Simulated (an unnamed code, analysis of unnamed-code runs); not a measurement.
# Optical absorption band of the F centre in CaF2 (PBEsol), part 2 of 2

Aim: the optical absorption band of the F centre in CaF2, to be set beside the measurement. Set-up: PBEsol, 96-site cell, PBEsol lattice, 420 eV, k: the zone centre alone. The model is a cell of 96 host atoms with 1 F taken out. The excitation energy is a difference of total energies with one electron moved up within one spin channel. A local or semilocal functional is the cheapest first rung.

unnamed code; PBEsol, 96-site cell, PBEsol lattice, 420 eV, k: the zone centre alone.

So far, integral of the absolute spin density (μB): step 2 (relaxation, charge 0) 1.02.

**3. Ground state**

Both spins' levels are needed to pick the two between which the electron moves, so the ground state is solved with empty bands.

This step: plane-wave PAW DFT, PBEsol; single point of a defect supercell.

The input, ground/input.yaml:

```yaml
crystal:
  lattice:
    - [10.84151349, 0.0, 0.0]
    - [0.0, 10.84151349, 0.0]
    - [0.0, 0.0, 10.84151349]
  atoms:
    - { symbol: Ca, position: [3.8527e-05, 3.8527e-05, 3.8527e-05] }
    - { symbol: Ca, position: [0.00041169, 0.250041281, 0.250041281] }
[... 3 atom lines left out ...]
    - { symbol: F, position: [0.127315287, 0.375, 0.375] }
    - { symbol: F, position: [0.375, 0.127315287, 0.375] }
    - { symbol: F, position: [0.375, 0.375, 0.127315287] }
[... 6 atom lines left out ...]
    - { symbol: Ca, position: [0.248051411, 0.248051411, 0.501948589] }
[... 3 atom lines left out ...]
    - { symbol: F, position: [0.375, 0.375, 0.622684713] }
[... 6 atom lines left out ...]
    - { symbol: Ca, position: [0.248051411, 0.501948589, 0.248051411] }
[... 3 atom lines left out ...]
    - { symbol: F, position: [0.375, 0.622684713, 0.375] }
[... 15 atom lines left out ...]
    - { symbol: F, position: [0.375522266, 0.625488738, 0.625488738] }
[... 2 atom lines left out ...]
    - { symbol: Ca, position: [0.501948589, 0.248051411, 0.248051411] }
[... 3 atom lines left out ...]
    - { symbol: F, position: [0.622684713, 0.375, 0.375] }
[... 26 atom lines left out ...]
    - { symbol: F, position: [0.625488738, 0.625488738, 0.375522266] }
[... 3 atom lines left out ...]
    - { symbol: Ca, position: [0.501948589, 0.501948589, 0.501948589] }
[... 10 atom lines left out ...]
    - { symbol: F, position: [0.875, 0.875, 0.875] }
basis:
  ecutwfc: 420
  xc_grid: 2
hamiltonian:
  xc: pbesol
kpoints:
  mp_grid: { grid: [1, 1, 1] }
magnetization:
  spin_polarized: true
  initial_magnetization: 1
  spin_locking: { lock_magnetization: hard }
scf:
  occupations: { method: fermi_dirac, width: 0.01 }
  max_iter: 120
  n_extra_bands: 30
  lower_state_search: "off"
output:
  forces: true
  eigenvalues: true
  eigenstates: { localisation: true }
checkpoint:
  read: "../relax.run"
  write: "../ground.run"
  compress: false
  write_wavefunctions: true
  write_every: 100000
```

Started as:

```bash
$ dft run input.yaml --threads 2 --pin off --max-ram 4710MiB --backend cpu --events-out ev --progress --plain --runs-dir out
```

Numbers of over 12 decimals in the logs are rounded to 6 here.

Log:

```text
[...]
Warning: the band count 411 (scf.n_extra_bands) hosts the net moment |M| = 1.0000 μB (N_el = 761) but caps the reachable moment at 2·n_bands − N_el = 61.0000 μB, below the 476 bands that the automatic rule leaves for it — a moment growing past the seed, or [...]
[...]
Crystal: 95 atoms, lattice volume = 1274.294 Å³
Basis set: ecut = 420 eV, 24885 PW (Γ), exchange–correlation on 150×150×150 points (8 copies of the dense FFT grid, shifted against one another)
Bands: 411, of which v1, the nominal top of the filled ones, is band 381 counted from 1 (380 counted from 0)
Symmetry: 24 space group operations
[...]
k-points: 1
[...]
Starting moments: Σ|m| = 1 μB on 95 of 95 sites; this step starts from the density that it was given
[...]
--- Forces (eV/Å), atoms counted from 1 ---
  atom   1  Ca     0.00027596     0.00027596     0.00027596
  atom   2  Ca    -0.00491795    -0.00365136    -0.00365136
  [... 3 atoms left out ...]
  atom   6  F      0.00366769    -0.00000000     0.00000000
  atom   7  F     -0.00000000     0.00366769    -0.00000000
  atom   8  F      0.00000000     0.00000000     0.00366769
  [... 6 atoms left out ...]
  atom  15  Ca     0.00638997     0.00638997    -0.00638997
  [... 3 atoms left out ...]
  atom  19  F     -0.00000000     0.00000000    -0.00366769
  [... 6 atoms left out ...]
  atom  26  Ca     0.00638997    -0.00638997     0.00638997
  [... 3 atoms left out ...]
  atom  30  F     -0.00000000    -0.00366769    -0.00000000
  [... 18 atoms left out ...]
  atom  49  Ca    -0.00638997     0.00638997     0.00638997
  [... 3 atoms left out ...]
  atom  53  F     -0.00366769     0.00000000     0.00000000
  [... 30 atoms left out ...]
  atom  84  Ca    -0.00638997    -0.00638997    -0.00638997
  [... 11 atoms left out ...]
  max |Σ_I F_I| component: 1.82e-17 eV/Å
--- Band table (eV) ---
[...]
[key lines of the parts left out:]
SCF converged after 2 iterations
Magnetization: 1.0000 μB (381.0000 up, 380.0000 down)
Free energy (F): -108024.058002 eV
Fermi energy:    9.595266 (↑ 9.914839, ↓ 6.764453) eV
```

Run time: 38 s. Hardware: 2 threads of Arm Neoverse V1, shared host; peak memory 2.7 GiB.

Read from the output:

- free energy: -108024.0580 eV
- total moment: 1 μB
- integral of the absolute spin density: 1.019 μB
- spin contamination: 7.79e-4

From eigenstates.tsv, first k-point; energies on the run's zero. The participation number counts the atoms that a state is spread over, of 95; bands count from 0.

| spin | band | energy (eV) | occupation | participation | largest share on | share |
| --- | --- | --- | --- | --- | --- | --- |
| down | 374 | 3.277 | 1.00 | 49.6 | F23 | 0.03 |
| down | 375 | 3.277 | 1.00 | 51.2 | F35 | 0.03 |
| down | 376 | 3.277 | 1.00 | 49.5 | F23 | 0.03 |
| down | 377 | 3.359 | 1.00 | 60.2 | F82 | 0.02 |
| down | 378 | 3.359 | 1.00 | 60.2 | F41 | 0.02 |
| down | 379 | 3.359 | 1.00 | 60.2 | F68 | 0.02 |
| down | 380 | 10.159 | 0.00 | 23.7 | Ca15 | 0.08 |
| down | 381 | 11.028 | 0.00 | 46.6 | Ca15 | 0.06 |
| down | 382 | 11.430 | 0.00 | 73.4 | Ca84 | 0.03 |
| down | 383 | 11.430 | 0.00 | 68.5 | Ca26 | 0.04 |
| down | 384 | 11.430 | 0.00 | 68.3 | Ca49 | 0.04 |
| up | 375 | 3.276 | 1.00 | 51.2 | F31 | 0.03 |
| up | 376 | 3.276 | 1.00 | 49.6 | F23 | 0.03 |
| up | 377 | 3.358 | 1.00 | 59.8 | F65 | 0.02 |
| up | 378 | 3.358 | 1.00 | 59.8 | F66 | 0.02 |
| up | 379 | 3.358 | 1.00 | 59.8 | F94 | 0.02 |
| up | 380 | 9.031 | 1.00 | 10.6 | Ca15 | 0.13 |
| up | 381 | 10.798 | 0.00 | 88.8 | Ca15 | 0.02 |
| up | 382 | 11.326 | 0.00 | 32.8 | Ca15 | 0.09 |
| up | 383 | 11.326 | 0.00 | 31.7 | Ca26 | 0.09 |
| up | 384 | 11.326 | 0.00 | 31.5 | Ca84 | 0.09 |
| up | 385 | 11.623 | 0.00 | 52.7 | Ca1 | 0.04 |

Under PBEsol at the zone centre alone, the highest filled state is spin up, spread over 11 of 95 atoms, and the lowest empty one, 1.13 eV above it, is spin down, spread over 24 of 95 atoms.

The atoms' spheres hold 0.19 of the 1 μB, none over 0.03 μB.

**4. Excited state at the ground state's structure**

One electron is moved to the upper level and held there by its overlap; at the ground state's structure the energy difference is the vertical absorption.

This step: plane-wave PAW DFT, PBEsol; single point of a defect supercell.

excited/input.yaml, as its differences from ground/input.yaml of step 3:

```diff
@@ -44,4 +44,9 @@
 scf:
-  occupations: { method: fermi_dirac, width: 0.01 }
-  max_iter: 120
+  occupations:
+    method: fermi_dirac
+    width: 0.01
+    excite:
+      from: { channel: up, k: 0, band: v1, track: overlap }
+      to: { channel: up, k: 0, band: [c2, c4], track: overlap }
+  max_iter: 150
   n_extra_bands: 30
@@ -50,7 +55,5 @@
   forces: true
-  eigenvalues: true
-  eigenstates: { localisation: true }
 checkpoint:
-  read: "../relax.run"
-  write: "../ground.run"
+  read: "../ground.run"
+  write: "../excited.run"
   compress: false
```

Log:

```text
[...]
Crystal: 95 atoms, lattice volume = 1274.294 Å³
Basis set: ecut = 420 eV, 24885 PW (Γ), exchange–correlation on 150×150×150 points (8 copies of the dense FFT grid, shifted against one another)
Bands: 411, of which v1, the nominal top of the filled ones, is band 381 counted from 1 (380 counted from 0)
Symmetry: 24 space group operations
[...]
k-points: 1
Excitation: hole v1 ↑ at k 0, (0, 0, 0); particle c2 to c4 ↑ at k 0, (0, 0, 0); 1.000000e0 electrons a cell; the bands as a deck names them, k counted from 0 among the points solved; in brackets its point in fractional reciprocal coordinates
[...]
iter 1 solved again at ethr=1.11e-12 eV; its pass at ethr=3.10e-3 eV (dr2=8.45e-9 eV) is discarded
[...]
--- Forces (eV/Å), atoms counted from 1 ---
  atom   1  Ca     0.00543358     0.00543358     0.00543358
  atom   2  Ca     0.00957321    -0.05790380    -0.05790380
  [... 3 atoms left out ...]
  atom   6  F      0.33112505     0.00000000     0.00000000
  atom   7  F     -0.00000000     0.33112505     0.00000000
  atom   8  F     -0.00000000    -0.00000000     0.33112505
  [... 6 atoms left out ...]
  atom  15  Ca    -0.37883334    -0.37883334     0.37883334
  [... 3 atoms left out ...]
  atom  19  F     -0.00000000     0.00000000    -0.33112505
  [... 6 atoms left out ...]
  atom  26  Ca    -0.37883334     0.37883334    -0.37883334
  [... 3 atoms left out ...]
  atom  30  F     -0.00000000    -0.33112505    -0.00000000
  [... 18 atoms left out ...]
  atom  49  Ca     0.37883334    -0.37883334    -0.37883334
  [... 3 atoms left out ...]
  atom  53  F     -0.33112505    -0.00000000     0.00000000
  [... 30 atoms left out ...]
  atom  84  Ca     0.37883334     0.37883334     0.37883334
  [... 11 atoms left out ...]
  max |Σ_I F_I| component: 2.42e-16 eV/Å
--- Band table (eV) ---
[...]
[key lines of the parts left out:]
Converged-ψ floor refinement (derivative, response, wavefunction or occupation consumer): ⟨swp⟩=1.5  Hψ=1647  notcnv=0
SCF converged after 12 iterations
Magnetization: 1.0000 μB (381.0000 up, 380.0000 down)
Free energy (F): -108021.623513 eV
Fermi energy:    6.324498 (↑ 7.115440, ↓ 6.321416) eV  (of the remaining states, beside the excitation)
```

Run time: 1.7 min. Hardware: 2 threads; peak memory 2.7 GiB; 3.3 min of CPU time.

In the SCF lines HF is the Harris–Foulkes energy and dr2 the Hartree energy of the density residual, in eV; the loop may stop once dr2 is under the threshold and the program's other checks hold. Hψ counts applications of the Hamiltonian.

Read from the output:

* free energy: -108021.6235 eV
* total moment: 1 μB
* integral of the absolute spin density: 1.007 μB
* spin contamination: 9.88e-4

**5. What came out**

- difference of the two Kohn-Sham levels: 2.29 eV
- vertical absorption energy: 2.43 eV
- time of the whole chain: 5.8 min on 2 threads

Vertical absorption energy: computed 2.43 eV, measured 3.3 eV; 0.87 eV below the measurement. The excited 2p-like state of an F centre is diffuse and lies near the conduction band, so small cells and semilocal functionals mix it with band states. The measured peak is a vertical transition broadened by phonons.

[Logs are printed without paths, hosts, clocks, repeated set-up lines and the standing remarks that a program may print on its own settings, such as how far it seeks lower states.]

[Hosts, paths, dates, database ids (printed as entryN), source tags and the programs' standing remarks are cut or masked in the printed files.]

[For some hosts the program warned that the k-mesh of the response run may be too coarse for force constants and the static dielectric constant; such warnings are not shown here.]
